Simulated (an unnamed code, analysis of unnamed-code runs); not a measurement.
## Does Tl_Zn go to the (100) surface of ZnF2?

Question: does neutral Tl_Zn prefer the (100) surface of ZnF2 or the inside, and by how much? The same defect is put at one site in each of several layers from the top towards the middle of one slab. Model: a cell of 72 host atoms with 1 Zn taken out and 1 Tl put in.

Method: plane-wave PAW DFT, PBE; a slab with vacuum, neutral defects, in the unnamed code.

Report form: the programs' logs are mostly left out.

## 1. The structure

The cell holds 72 atoms: 23 Zn, 48 F and 1 Tl. Its edges and angles: a = 9.399 Å, b = 9.406 Å, c = 22.000 Å, α = 90.0°, β = 90.0°, γ = 90.0°. It derives from ZnF2 (space group P4_2/mnm), repeated 3×2×1. Vacuum lies along c. Nearest the centre at fractional (0.667, 0.487, 0.667): Tl40 at 0.00 Å, F58 at 1.95 Å, F34 at 1.95 Å, F33 at 2.04 Å, F48 at 2.11 Å, F72 at 2.11 Å, Zn64 at 3.13 Å, Zn16 at 3.13 Å.

Coordinates:

```xyz
72
Lattice="0.0000 9.3987 0.0000 -9.4059 0.0000 0.0000 0.0000 0.0000 22.0000" Properties=species:S:1:pos:R:3
Zn   -2.2272    1.5729    7.3067
Zn    0.0825    3.1394    9.7677
Zn   -2.2698    1.5735   12.2230
Zn    0.1223    3.1353   14.6845
F    -3.3589    3.1402    8.1576
F    -3.6386    1.5737   10.6645
F    -1.6410    3.1392    6.2995
F    -0.9379    1.5732    8.8855
F    -3.2909    3.1395   13.1053
F    -3.9931    1.5711   15.6925
F    -1.2866    3.1401   11.3260
F    -1.0085    1.5726   13.8329
Zn   -6.9317    1.5753    7.3054
Zn   -4.6216    3.1404    9.7661
Zn   -6.9719    1.5724   12.2246
Zn   -4.5791    3.1377   14.6846
F    -8.0617    3.1400    8.1586
F    -8.3409    1.5730   10.6665
F    -6.3476    3.1424    6.2972
F    -5.6413    1.5741    8.8834
F    -7.9925    3.1382   13.1072
F    -8.6985    1.5680   15.6928
F    -5.9897    3.1393   11.3255
F    -5.7099    1.5720   13.8336
Zn   -2.2275    4.7058    7.3068
Zn    0.0821    6.2724    9.7679
Zn   -2.2703    4.7062   12.2235
Zn    0.1220    6.2683   14.6844
F    -3.3589    6.2730    8.1578
F    -3.6389    4.7065   10.6649
F    -1.6424    6.2720    6.2989
F    -0.9382    4.7059    8.8854
F    -3.2906    6.2727   13.1056
F    -3.9932    4.7039   15.6922
F    -1.2874    6.2726   11.3254
F    -1.0089    4.7055   13.8331
Zn   -6.9326    4.7082    7.3056
Zn   -4.6215    6.2732    9.7663
Zn   -6.9723    4.7053   12.2245
Tl   -4.5793    6.2705   14.6845
F    -8.0621    6.2733    8.1593
F    -8.3410    4.7059   10.6663
F    -6.3511    6.2750    6.2956
F    -5.6416    4.7071    8.8832
F    -7.9928    6.2714   13.1071
F    -8.6980    4.7008   15.6922
F    -5.9898    6.2723   11.3256
F    -5.7106    4.7052   13.8337
Zn   -2.2275    7.8388    7.3068
Zn    0.0827    9.4052    9.7677
Zn   -2.2700    7.8393   12.2230
Zn    0.1224    9.4011   14.6847
F    -3.3586    9.4061    8.1579
F    -3.6387    7.8396   10.6646
F    -1.6419    9.4048    6.2989
F    -0.9381    7.8390    8.8852
F    -3.2905    9.4054   13.1053
F    -3.9929    7.8365   15.6924
F    -1.2869    9.4057   11.3254
F    -1.0081    7.8386   13.8321
Zn   -6.9326    7.8411    7.3056
Zn   -4.6215    9.4061    9.7662
Zn   -6.9720    7.8383   12.2246
Zn   -4.5783    9.4033   14.6849
F    -8.0619    9.4061    8.1585
F    -8.3413    7.8387   10.6666
F    -6.3476    9.4078    6.2972
F    -5.6414    7.8397    8.8830
F    -7.9923    9.4041   13.1076
F    -8.7003    7.8336   15.6937
F    -5.9900    9.4051   11.3252
F    -5.7102    7.8381   13.8338
```

The cell's shortest repeat is 9.4 Å.

## 2. The clean slab

The slab is cut stoichiometric, symmetric and without a dipole, at the in-plane lattice of the database's bulk structure, and all its atoms relax. Miller indices refer to pymatgen's conventional standard cell, whose axes can be ordered otherwise than in the space-group symbol.

Contents of slab/input.yaml:

```yaml
crystal:
  lattice:
    - [0.0, 3.13289, 0.0]
    - [-4.702944, 0.0, 0.0]
    - [0.0, 0.0, 22.0]
  atoms:
    - { symbol: Zn, position: [0.5, 0.5, 0.3396724] }
    - { symbol: Zn, position: [1.0, 0.0, 0.4465575] }
    - { symbol: Zn, position: [0.5, 0.5, 0.5534425] }
    - { symbol: Zn, position: [1.0, 0.0, 0.6603276] }
    - { symbol: F, position: [1.0, 0.6968616, 0.3817555] }
    - { symbol: F, position: [0.5, 0.8031384, 0.4886406] }
    - { symbol: F, position: [1.0, 0.3031384, 0.2975892] }
    - { symbol: F, position: [0.5, 0.1968616, 0.4044743] }
    - { symbol: F, position: [1.0, 0.6968616, 0.5955257] }
    - { symbol: F, position: [0.5, 0.8031384, 0.7024108] }
    - { symbol: F, position: [1.0, 0.3031384, 0.5113594] }
    - { symbol: F, position: [0.5, 0.1968616, 0.6182445] }
basis:
  ecutwfc: 420
  xc_grid: 2
hamiltonian:
  xc: pbe
  pseudopotentials: { kind: paw, paw: { folder: soft_1 } }
kpoints:
  mp_grid: { grid: [6, 4, 1] }
scf:
  occupations: { method: fermi_dirac, width: 0.01 }
  max_iter: 100
relax:
  f_tol: 0.01
  max_steps: 100
  random_displacement: { amplitude: 0.03, seed: 6383 }
output:
  forces: true
  eigenvalues: true
```

Command:

```console
> dft run input.yaml --threads 32 --pin off --max-ram 84787MiB --backend cuda --events-out ev --progress --plain --runs-dir out --max-vram 78GiB
```

Wall time 4 s (1 × NVIDIA GB200 with 32 threads of Arm Neoverse V2, shared host); peak memory 1.1 GiB.

The steps of the relaxation:

| step | energy less that of the first step (eV) | largest force component (eV/Å) |
| --- | --- | --- |
| 1 | 0.0000 | 1.4242 |
| 2 | -0.3183 | 0.9790 |
| 3 | -0.5356 | 0.1773 |
| 4 | -0.5442 | 0.0487 |
| 5 | -0.5464 | 0.0255 |
| 6 | -0.5468 | 0.0086 |

The atoms that moved most (Å, from the sites as typed, ahead of the random displacement, the mean shift of all atoms taken out):

| atom | dx | dy | dz | length |
| --- | --- | --- | --- | --- |
| F10 | -0.226 | 0.001 | 0.246 | 0.334 |
| F7 | -0.225 | -0.001 | -0.246 | 0.334 |
| F12 | -0.086 | 0.001 | 0.233 | 0.249 |
| F5 | -0.086 | -0.001 | -0.233 | 0.249 |
| Zn1 | 0.119 | -0.001 | -0.162 | 0.200 |
| Zn4 | 0.118 | 0.001 | 0.162 | 0.200 |
| F6 | 0.133 | 0.000 | -0.078 | 0.154 |
| F11 | 0.133 | 0.000 | 0.078 | 0.154 |

With the common shift taken out, atoms move by up to 0.33 Å from the bulk-cut sites, and by up to 0.25 Å along the normal.

On a dense mesh the slab's energy differs by under 1 meV an atom, so the sampling is kept; the layers are compared at one sampling, where most of this error should cancel, which was not tested.

## 3. Does the supercell reconstruct?

The clean supercell is relaxed from displaced atoms, since a reconstruction that only the larger cell allows would otherwise be counted to the defect.

Contents of pristine.relax/input.yaml:

```yaml
crystal:
  lattice:
    - [0.0, 9.39867, 0.0]
    - [-9.405888, 0.0, 0.0]
    - [0.0, 0.0, 22.0]
  atoms:
    - { symbol: Zn, position: [0.16721571, 0.23684257, 0.33211365] }
    - { symbol: Zn, position: [0.33396997, -0.00876836, 0.44396714] }
    - { symbol: Zn, position: [0.16737716, 0.24123183, 0.55561818] }
    - { symbol: Zn, position: [0.3341292, -0.01315598, 0.66746983] }
[... 62 atom lines left out ...]
    - { symbol: F, position: [1.00054914, 0.67497802, 0.28620769] }
    - { symbol: F, position: [0.83394518, 0.59969742, 0.40378491] }
    - { symbol: F, position: [1.00072982, 0.8496966, 0.59580108] }
    - { symbol: F, position: [0.83413448, 0.92498513, 0.71337694] }
    - { symbol: F, position: [1.00069425, 0.63687264, 0.5147139] }
    - { symbol: F, position: [0.83410247, 0.60702574, 0.62863753] }
basis:
  ecutwfc: 420
  xc_grid: 2
hamiltonian:
  xc: pbe
  pseudopotentials: { kind: paw, paw: { folder: soft_1 } }
kpoints:
  mp_grid: { grid: [2, 2, 1] }
scf:
  occupations: { method: fermi_dirac, width: 0.01 }
  max_iter: 80
output:
  forces: true
relax:
  f_tol: 0.015
  max_steps: 80
  random_displacement: { amplitude: 0.05, seed: 6392 }
```

Wall time 4.7 s (1 × NVIDIA GB200 with 32 threads); peak memory 1.4 GiB; 20 s of CPU time.

Atoms end at most 0.01 Å from the small cell's positions, so the small cell's structure is at least a local minimum.

## 4. The defect, layer by layer

Each layer's defect is relaxed from random displacements. Layer 1 is shown in full.

Contents of layer1_M1.relax/input.yaml:

```yaml
crystal:
  lattice:
    - [0.0, 9.39867, 0.0]
    - [-9.405888, 0.0, 0.0]
    - [0.0, 0.0, 22.0]
  atoms:
    - { symbol: Zn, position: [0.16735418, 0.23678335, 0.33212277] }
    - { symbol: Zn, position: [0.33402762, -0.00877143, 0.44398599] }
    - { symbol: Zn, position: [0.16741284, 0.24132002, 0.5555887] }
    - { symbol: Zn, position: [0.33359309, -0.01300707, 0.66747578] }
    - { symbol: F, position: [0.33411571, 0.35710149, 0.37079988] }
    - { symbol: F, position: [0.16743575, 0.38683855, 0.48475174] }
    - { symbol: F, position: [0.33400815, 0.17446613, 0.28634247] }
    - { symbol: F, position: [0.16738476, 0.099713, 0.40388416] }
[... 60 atom lines left out ...]
    - { symbol: F, position: [1.00057406, 0.84971132, 0.59579802] }
    - { symbol: F, position: [0.83347743, 0.9249827, 0.71334888] }
    - { symbol: F, position: [1.00068252, 0.63683184, 0.51478153] }
    - { symbol: F, position: [0.83395841, 0.60708662, 0.62880818] }
basis:
  ecutwfc: 420
  xc_grid: 2
hamiltonian:
  xc: pbe
  pseudopotentials: { kind: paw, paw: { folder: soft_1 } }
kpoints:
  mp_grid: { grid: [2, 2, 1] }
magnetization:
  spin_polarized: true
  initial_magnetization: 1
  spin_locking: { lock_magnetization: hard }
scf:
  occupations: { method: fermi_dirac, width: 0.01 }
  max_iter: 100
output:
  forces: true
relax:
  f_tol: 0.03
  max_steps: 90
  random_displacement: { amplitude: 0.05, seed: 6384 }
```

Run time: 18 s. Hardware: 1 × NVIDIA GB200 with 32 threads; peak memory 1.6 GiB.

Step by step:

| step | energy less that of the first step (eV) | largest force component (eV/Å) |
| --- | --- | --- |
| 1 | 0.0000 | 3.1635 |
| 2 | -2.1973 | 1.3961 |
| 3 | -3.0762 | 0.5066 |
| 4 | -3.1998 | 0.1891 |
| 5 | -3.1675 | 0.5224 |
| 6 | -3.2443 | 0.0663 |
| 7 | -3.2601 | 0.0355 |
| 8 | -3.2659 | 0.0348 |
| 9 | -3.2676 | 0.0198 |

Relaxation step 5 was tried and not accepted.

The atoms that moved most (Å, from the sites as typed, ahead of the random displacement, the mean shift of all atoms taken out):

| atom | dx | dy | dz | length |
| --- | --- | --- | --- | --- |
| Tl40 | -0.269 | 0.002 | 0.593 | 0.651 |
| F58 | 0.196 | 0.326 | 0.174 | 0.418 |
| F34 | 0.196 | -0.321 | 0.174 | 0.415 |
| F72 | -0.050 | 0.207 | 0.029 | 0.215 |
| F48 | -0.049 | -0.206 | 0.029 | 0.214 |
| Zn64 | 0.023 | 0.073 | -0.067 | 0.102 |
| Zn16 | 0.023 | -0.070 | -0.067 | 0.099 |
| F33 | -0.007 | 0.000 | 0.077 | 0.078 |

Neighbours of Tl40 at the end:

| atom | distance (Å) |
| --- | --- |
| F34 | 2.241 |
| F58 | 2.242 |
| F72 | 2.444 |
| F48 | 2.444 |
| F33 | 2.606 |
| Zn64 | 3.285 |
| Zn16 | 3.285 |
| F45 | 3.753 |

All relaxations:

| layer | depth (Å) | moment (μB) | outcome | structures computed | largest displacement from the input (Å) | time |
| --- | --- | --- | --- | --- | --- | --- |
| 1 | 1.01 | 1 | converged | 9 | 0.65 | 18 s |
| 2 | 3.47 | 1 | converged | 8 | 0.72 | 14 s |

The relaxation ends 45 meV an atom lower than the displaced start, with a largest force component of 0.020 eV/Å.

## 5. Energies and states

Single points on the relaxed structures give the energies, all at one sampling, and show where the defect's states lie.

Contents of layer1_M1.point.pbe/input.yaml:

```yaml
crystal:
  lattice:
    - [0.0, 9.39867, 0.0]
    - [-9.405888, 0.0, 0.0]
    - [0.0, 0.0, 22.0]
  atoms:
    - { symbol: Zn, position: [0.16719752, 0.2362801, 0.33115176] }
    - { symbol: Zn, position: [0.33506884, -0.0077488, 0.44317562] }
[... 30 atom lines left out ...]
    - { symbol: F, position: [0.6673734, 0.35000589, 0.59901661] }
    - { symbol: F, position: [0.46629874, 0.40310434, 0.72100274] }
[... 5 atom lines left out ...]
    - { symbol: Tl, position: [0.66738149, 0.5148788, 0.69422378] }
[... 7 atom lines left out ...]
    - { symbol: F, position: [0.47873452, 0.61181315, 0.62992728] }
[... 9 atom lines left out ...]
    - { symbol: F, position: [0.868453, 0.40306779, 0.72100064] }
[... 13 atom lines left out ...]
    - { symbol: F, position: [0.85598853, 0.6118034, 0.62992652] }
basis:
  ecutwfc: 420
  xc_grid: 2
hamiltonian:
  xc: pbe
  pseudopotentials: { kind: paw, paw: { folder: soft_1 } }
kpoints:
  mp_grid: { grid: [2, 2, 1] }
magnetization:
  spin_polarized: true
  initial_magnetization: 1
  spin_locking: { lock_magnetization: hard }
scf:
  occupations: { method: fermi_dirac, width: 0.01 }
  max_iter: 100
output:
  forces: true
  eigenvalues: true
  eigenstates: { localisation: true }
  populations: true
checkpoint:
  write: "../layer1_M1.point.pbe.run"
  compress: false
  write_wavefunctions: false
  write_every: 100000
```

The job ended after 6.2 s (1 × NVIDIA GB200 with 32 threads; peak memory 3.5 GiB; 74 s of CPU time).

States next to the filling edge at the first k-point, on the run's own zero (eigenstates.tsv). The participation number counts the atoms that a state is spread over, of 72; bands count from 0.

| spin | band | energy (eV) | occupation | participation | largest share on | share |
| --- | --- | --- | --- | --- | --- | --- |
| down | 306 | -3.396 | 1.00 | 34.1 | F67 | 0.05 |
| down | 307 | -3.327 | 1.00 | 17.5 | F10 | 0.15 |
| down | 308 | -3.243 | 1.00 | 8.8 | F46 | 0.14 |
| down | 309 | -3.221 | 1.00 | 9.4 | F31 | 0.14 |
| down | 310 | -3.208 | 1.00 | 9.3 | F43 | 0.14 |
| down | 311 | -3.188 | 1.00 | 7.5 | F10 | 0.20 |
| down | 312 | -1.572 | 0.00 | 4.1 | Tl40 | 0.42 |
| down | 313 | 0.560 | 0.00 | 62.2 | Zn2 | 0.02 |
| down | 314 | 1.468 | 0.00 | 42.3 | Zn4 | 0.06 |
| down | 315 | 2.399 | 0.00 | 23.8 | Zn1 | 0.07 |
| down | 316 | 2.470 | 0.00 | 36.2 | Zn28 | 0.07 |
| up | 307 | -3.343 | 1.00 | 21.9 | F10 | 0.13 |
| up | 308 | -3.244 | 1.00 | 11.4 | F22 | 0.12 |
| up | 309 | -3.240 | 1.00 | 9.8 | F10 | 0.18 |
| up | 310 | -3.221 | 1.00 | 9.4 | F31 | 0.14 |
| up | 311 | -3.208 | 1.00 | 9.1 | F43 | 0.14 |
| up | 312 | -2.066 | 1.00 | 4.1 | Tl40 | 0.43 |
| up | 313 | 0.546 | 0.00 | 62.7 | Zn2 | 0.02 |
| up | 314 | 1.454 | 0.00 | 43.0 | Zn4 | 0.05 |
| up | 315 | 2.397 | 0.00 | 24.4 | Zn13 | 0.07 |
| up | 316 | 2.457 | 0.00 | 35.4 | Zn28 | 0.07 |
| up | 317 | 2.855 | 0.00 | 44.7 | Zn26 | 0.05 |

Under PBE, periodic cell with vacuum at the first k-point of a 2×2×1 Γ-centred mesh, the highest filled state is spin up, spread over 4 of 72 atoms, and the lowest empty one, 0.49 eV above it, is spin down, spread over 4 of 72 atoms.

The largest moments in the atoms' spheres: Tl40 0.16, F34 0.15, F58 0.15, F48 0.06, F72 0.06, F33 0.02 μB.

Against the clean slab and Zn (hcp) and Tl (hcp):

| layer | depth (Å) | total moment (μB) | formation energy (eV) | against the deepest layer (eV) |
| --- | --- | --- | --- | --- |
| 1 | 1.01 | 1 | 2.08 | -0.59 |
| 2 | 3.47 | 1 | 2.67 | 0.00 |

## 6. Summary of results

```
highest less deepest of the layers obtained (PBE) : -0.59 eV
layer of the lowest energy (PBE)                  : 1
```

Under PBE Tl_Zn is 0.59 eV lower in layer 1 than in layer 2, 3.5 Å down, so it segregates to the surface. At 600 K the Boltzmann factor between the best layer and the deepest is about 10^5 a site, entropy of vibration left out. The clean slab's gap at this sampling is 3.65 eV. Limits: neutral states alone; one site a layer, which need not be the same crystallographic site in every layer, at most four layers; one defect on one side of the slab, 9.4 Å from its images and with no dipole correction; the deepest layer of so thin a slab is not yet bulk, and the thickness was not varied; the in-plane lattice is the database's, not relaxed here; no adsorbates, no temperature.

[Logs are printed without paths, hosts, clocks, repeated set-up lines and the standing remarks that a program may print on its own settings, such as how far it seeks lower states.]

[Hosts, paths, dates, database ids (printed as entryN), source tags and the programs' standing remarks are cut or masked in the printed files.]

[Maps of the electrostatic potential energy from the unnamed code leave out the sawtooth potential of an applied field or a dipole correction, so their vacuum need not be flat.]
